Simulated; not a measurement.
**CsPbBr3 (Pm-3m): the dielectric response by several routes**

How strongly does CsPbBr3 (Pm-3m) screen? Routes: perturbation theory, a sum over states and the RPA step of G0W0.

Main program and level: unnamed code; linear response on PBE, plane waves, PAW.

Report form: the programs' logs are mostly left out.

In doubt: the program warns that the response may not be converged on this k-mesh (step 2), which bears on dielectric and field responses.

**1. The starting structure**

The structure is cubic, space group Pm-3m (No. 221). Conventional cell: a = 5.870 Å, b = 5.870 Å, c = 5.870 Å, α = 90.00°, β = 90.00°, γ = 90.00°. Nearest to Cs lie 12 Br at 4.15 Å. Nearest to Pb lie 6 Br at 2.94 Å. Nearest to Br lie 2 Pb at 2.94 Å and 4 Cs at 4.15 Å. Farther neighbours and most contacts between anions are not listed.

The cell and positions come from the Crystallography Open Database and are kept as given unless a step says otherwise. Spin-orbit coupling is left out unless a step names it.

**2. Response to a homogeneous field**

ε∞ sets how strongly the crystal screens. Perturbation theory gives it with local fields and without a sum over empty bands.

This step: dielectric response by perturbation theory, PBE, plane waves, PAW; PAW set soft_1.

input.yaml

```yaml
crystal:
  lattice:
    - [5.87, 0.0, 0.0]
    - [0.0, 5.87, 0.0]
    - [0.0, 0.0, 5.87]
  atoms:
    - { symbol: Cs, position: [0.0, 0.0, 0.0] }
    - { symbol: Pb, position: [0.5, 0.5, 0.5] }
    - { symbol: Br, position: [0.0, 0.5, 0.5] }
    - { symbol: Br, position: [0.5, 0.0, 0.5] }
    - { symbol: Br, position: [0.5, 0.5, 0.0] }
kpoints:
  mp_grid: { grid: [4, 4, 4] }
hamiltonian:
  xc: pbe
  pseudopotentials: { kind: paw, paw: { folder: soft_1 } }
scf:
  occupations: { method: fixed }
dielectric: {}
```

The run is started by

```console
$ dft run input.yaml --threads 2 --pin off --max-ram 73728MiB --backend cuda --events-out ev --progress --plain --runs-dir out --devices 1 --max-vram 13GiB
```

The job ended after 27 s (1 × NVIDIA H100 80GB HBM3 (shared by 6 runs) with 2 threads of AMD EPYC 7R13 (Zen 3), shared host; peak memory 1.5 GiB).

Numbers from this step:

```yaml
stated_error_of_eps_infinity: 0.049
```

One over ε∞ averages 0.21, somewhat under the quarter of exact exchange in PBE0.

High-frequency dielectric tensor:

```
4.70 0.00 0.00
0.00 4.70 0.00
0.00 0.00 4.70
```

Born effective charge (e), principal values of the symmetric part by kind of site:

| atom | atoms with these values | low | middle | high | mean |
| --- | --- | --- | --- | --- | --- |
| Cs1 | 1 | 1.33 | 1.33 | 1.33 | 1.33 |
| Pb2 | 1 | 4.28 | 4.28 | 4.28 | 4.28 |
| Br3 | 3 | -4.14 | -0.74 | -0.74 | -1.87 |

In full for Br3:

```
-4.14  0.00  0.00
 0.00 -0.74  0.00
 0.00  0.00 -0.74
```

**3. Independent-particle spectrum**

The independent-particle spectrum shows where the oscillator strength lies, before excitons and local fields.

This step: independent-particle optics on PBE, plane waves, PAW; PAW set soft_1.

input.yaml, as its differences from that of step 2:

```diff
@@ -18,2 +18,4 @@
   occupations: { method: fixed }
-dielectric: {}
+  n_extra_bands: 138
+output:
+  optics: { e_range: [0, 25], de: 0.1, sigma: 0.2 }
```

It took 21 s on 1 × NVIDIA H100 80GB HBM3 (shared by 6 runs) with 2 threads; peak memory 1.6 GiB.

Numbers from this step:

| Property | Result |
| --- | --- |
| ε∞ without local fields (xx, yy, zz) | 5.123, 5.123, 5.123 |
| electrons in the f-sum (xx, yy, zz) | 45.45, 45.45, 45.45 |
| bands in the explicit sum (the static value is completed to all bands) | 160 |

The sum gives ε∞ = 5.12 without local fields.

The ε₂, xx=yy=zz has structure finer than the step of the table below, so its rows give means over 1 eV, whole bins alone (the curve runs from 0 to 25 eV). Peaks (eV: height): 3.9: 5.38, 7.3: 4.30, 9.9: 3.43, 14.2: 3.00.

Independent particles, no local fields, Gaussian width 0.2 eV. The ε₂, xx=yy=zz by photon energy; means over each step:

| photon energy (eV) | ε₂, xx=yy=zz |
| --- | --- |
| 1 | 0.0186 |
| 2 | 1.18 |
| 3 | 3.90 |
| 4 | 4.95 |
| 5 | 2.96 |
| 6 | 2.24 |
| 7 | 3.40 |
| 8 | 2.51 |
| 9 | 1.90 |
| 10 | 2.84 |
| 11 | 2.08 |
| 12 | 1.52 |
| 13 | 2.24 |
| 14 | 2.70 |
| 15 | 1.20 |
| 16 | 0.920 |
| 17 | 0.679 |
| 18 | 0.489 |
| 19 | 0.563 |
| 20 | 0.483 |
| 21 | 0.407 |
| 22 | 0.347 |
| 23 | 0.215 |
| 24 | 0.158 |

The loss function, xx=yy=zz has structure finer than the step of the table below, so its rows give means over 1 eV, whole bins alone (the curve runs from 0 to 25 eV). Peaks (eV: height): 11.7: 0.582, 17.7: 2.00, 20.6: 1.61, 22.0: 1.74.

Independent particles, no local fields, Gaussian width 0.2 eV. Loss function, xx=yy=zz against photon energy; means over each step:

| photon energy (eV) | loss function, xx=yy=zz |
| --- | --- |
| 1 | 5.1e-4 |
| 2 | 0.0248 |
| 3 | 0.0765 |
| 4 | 0.144 |
| 5 | 0.260 |
| 6 | 0.225 |
| 7 | 0.190 |
| 8 | 0.377 |
| 9 | 0.310 |
| 10 | 0.312 |
| 11 | 0.449 |
| 12 | 0.516 |
| 13 | 0.342 |
| 14 | 0.357 |
| 15 | 0.688 |
| 16 | 1.06 |
| 17 | 1.47 |
| 18 | 1.79 |
| 19 | 1.38 |
| 20 | 1.54 |
| 21 | 1.45 |
| 22 | 1.56 |
| 23 | 1.13 |
| 24 | 0.570 |

Independent particles, no local fields, Gaussian width 0.2 eV. The ε₁, xx=yy=zz by photon energy:

photon energy (eV), ε₁, xx=yy=zz and a bar from the least value:
```
        0       5.11 ########################
        1       5.44 #########################
        2       6.60 ##############################
        3       5.85 ###########################
        4       3.09 ################
        5       1.53 #########
        6       2.16 ############
        7       3.01 ###############
        8       0.76 ######
        9       1.80 ##########
       10       0.79 ######
       11       0.68 ######
       12       0.76 ######
       13       1.33 ########
       14       0.29 ####
       15      -0.68 
       16      -0.16 ##
       17      -0.04 ###
       18       0.19 ####
       19       0.31 ####
       20       0.30 ####
       21       0.35 ####
       22       0.28 ####
       23       0.36 ####
       24       0.51 #####
       25       0.57 #####
```

**4. RPA screening from the G0W0 run**

Now the one-shot GW correction: screening in the RPA, then the self-energy of the levels asked for. This step takes PAW set soft_1 files.

This step: G0W0 on PBE, plane waves, PAW; PAW set soft_1.

input.yaml, as its differences from that of step 3:

```diff
@@ -18,4 +18,7 @@
   occupations: { method: fixed }
-  n_extra_bands: 138
-output:
-  optics: { e_range: [0, 25], de: 0.1, sigma: 0.2 }
+gw:
+  n_empty_bands: 1018
+  ecut_chi: 170.0
+  qp_bands: [v2, c2]
+  qp_kpoints: band_edges
+  screening: { model: contour_deformation }
```

It took 30 s on 1 × NVIDIA H100 80GB HBM3 (shared by 6 runs) with 2 threads; peak memory 3.8 GiB.

Numbers from this step:

* bands summed: 1040
* RPA ε∞ on this mesh (eigenvalues): 5.695, 5.695, 5.695
* plane waves in the screening matrix: 1021
* G0W0 gap on the mesh: 2.655 eV
* k of the valence top: -0.5, -0.5, -0.5
* k of the conduction bottom: -0.5, -0.5, -0.5
* starting gap on the mesh: 1.532 eV
* least direct G0W0 gap on the computed points: 2.655 eV

The gap on the mesh goes from 1.53 eV to 2.66 eV, a correction of +1.12 eV. Between the two edge states, bare exchange in place of the xc potential would open the gap by 5.00 eV, and correlation takes back 3.88 eV.

Mean over the mesh in bins of 0.25 1/Å. The static inverse dielectric function, diagonal by length of q+G:

| length of q+G (Å⁻¹) | static inverse dielectric function, diagonal |
| --- | --- |
| 0.27 | 0.304 |
| 0.52 | 0.363 |
| 0.77 | 0.435 |
| 1.01 | 0.502 |
| 1.26 | 0.567 |
| 1.51 | 0.626 |
| 1.75 | 0.682 |
| 2.00 | 0.736 |
| 2.26 | 0.781 |
| 2.50 | 0.816 |
| 2.75 | 0.845 |
| 3.00 | 0.869 |
| 3.25 | 0.890 |
| 3.50 | 0.907 |
| 3.76 | 0.923 |
| 4.01 | 0.936 |
| 4.26 | 0.946 |
| 4.50 | 0.955 |
| 4.75 | 0.963 |
| 5.00 | 0.969 |
| 5.25 | 0.974 |
| 5.50 | 0.979 |
| 5.75 | 0.983 |
| 6.00 | 0.986 |
| 6.25 | 0.989 |
| 6.50 | 0.991 |
| 6.65 | 0.992 |

**5. The values together**

Times are wall times on 1 × NVIDIA H100 80GB HBM3 (shared by 6 runs) with 2 threads of AMD EPYC 7R13 (Zen 3), shared host, good to a factor of about two.

| method | mesh | ε∞, low | middle | high | mean | time |
| --- | --- | --- | --- | --- | --- | --- |
| perturbation theory (local fields and xc kernel) | 4×4×4 (response on 512 points) | 4.70 | 4.70 | 4.70 | 4.70 | 27 s |
| sum over states (no local fields) | 4×4×4 | 5.12 | 5.12 | 5.12 | 5.12 | 21 s |
| RPA with local fields, on the GW mesh | 4×4×4 | 5.70 | 5.70 | 5.70 | 5.70 | 30 s |

**6. Outcome**

```yaml
perturbation_theory_local_fields_and_xc_kernel: 4.70, 4.70, 4.70
sum_over_states_no_local_fields: 5.12, 5.12, 5.12
rpa_with_local_fields_on_the_gw_mesh: 5.70, 5.70, 5.70
```

**Reading.** Mean Born effective charge: Cs1 1.33, Pb2 4.28, Br3 -1.87 e. The most distinct maxima of the ε₂, xx=yy=zz lie at 3.9, 7.3, 9.9 and 14.2 eV, the highest at 3.9 eV. The most distinct maxima of the loss function, xx=yy=zz lie at 11.7, 17.7, 20.6 and 22.0 eV, the highest at 17.7 eV. The sum without local fields gives 5.12 in the mean against 4.70 by perturbation theory; local fields lower ε∞ and the xc kernel gives part of it back, though the sum also carries the error of its own mesh. The RPA values on the 4×4×4 mesh average 1.21 times those of perturbation theory (means 5.70 and 4.70). Without the xc kernel RPA should lie a little lower; it lies higher here. Perturbation theory sums its response on a denser mesh of its own, so the coarser sum of the GW run is the likely cause. Ions are clamped, so the lattice part of the static constant is not in these numbers.

[Paths, hosts, dates, memory and timing lines, banners, echoed tables and standing remarks are left out of the program output.]

[Logs are printed without paths, hosts, clocks, repeated set-up lines and the standing remarks that a program may print on its own settings, such as how far it seeks lower states.]

[Runs of the session that timed out or met a known fault of the program may be left out.]

[Cells called generated may have been cut or substituted from an entry of the Crystallography Open Database or the Materials Project.]

[Hosts, paths, dates, database ids (printed as entryN), source tags and the programs' standing remarks are cut or masked in the printed files.]
